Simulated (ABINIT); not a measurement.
MgO (P6_3/mmc), treated twice.

```
Mg O
1.0
     3.48638    0.00000    0.00000
    -1.74319    3.01929    0.00000
     0.00000    0.00000    4.17804
Mg O
2 2
Direct
  0.66667 0.33333 0.75000
  0.33333 0.66667 0.25000
  0.66667 0.33333 0.25000
  0.33333 0.66667 0.75000
```

The cell and positions are those that the Materials Project relaxed with its own functionals (PBE, PBE+U or r2SCAN), kept fixed. This is not the form that MgO usually takes at ambient conditions.

The first (ABINIT, G0W0 on LDA, norm-conserving files, 3×3×4 mesh, 167 bands, screening to 179.6 eV, Godby-Needs plasmon pole) moved the gap on the mesh from 3.37 eV to 5.70 eV.

Q: What gap does the second give (ABINIT, G0W0 on LDA, norm-conserving files, 3×3×4 mesh, 167 bands, screening to 179.6 eV, contour deformation)?

5.71 eV, that is +0.01 eV from the first. These two treatments agree here; that need not hold for other pole counts or grids.

The 3×3×4 mesh is coarse for this cell, which bears on the long-range parts of exchange and screening.

Measured cost of this study's runs, whether or not they are used above (ABINIT, LDA, MgO, 4 atoms, cutoff 38 Ha), all on 4 MPI ranks of Arm Neoverse V2, shared host:

| run | k-mesh | bands | screening cutoff | frequencies | wall time |
| --- | --- | --- | --- | --- | --- |
| SCF | 6×6×6 | – | – | – | 18 s |
| states at fixed density | 3×3×4 | 175 | – | – | 82 s |
| screening | 3×3×4 | 167 | 6.6 Ha | plasmon pole | 37 s |
| G0W0 self-energy | 3×3×4 | 167 | 6.6 Ha | plasmon pole | 4.2 min |
| screening | 3×3×4 | 167 | 6.6 Ha | – | 3.7 min |
| G0W0 self-energy | 3×3×4 | 167 | 6.6 Ha | contour deformation | 3.2 min |

Each time is that of one step. Some steps read the files of earlier runs, which need not all be listed here.

[Paths, hosts, dates, memory and timing lines, banners, echoed tables and standing remarks are left out of the program output.]

[Logs are printed without paths, hosts, clocks, repeated set-up lines and the standing remarks that a program may print on its own settings, such as how far it seeks lower states.]

[Runs of the session that timed out or met a known fault of the program may be left out.]

[Hosts, paths, dates, database ids (printed as entryN), source tags and the programs' standing remarks are cut or masked in the printed files.]

[G0W0 gaps are taken among the corrected bands and points alone; a level outside them can change the order at an edge.]

[Where the unnamed code stands beside ABINIT at settings called matched, ABINIT's density can come from a denser mesh and the files from another edition; pairs whose starting gaps differed by over 0.03 eV were left out, so agreement reads better than it is.]
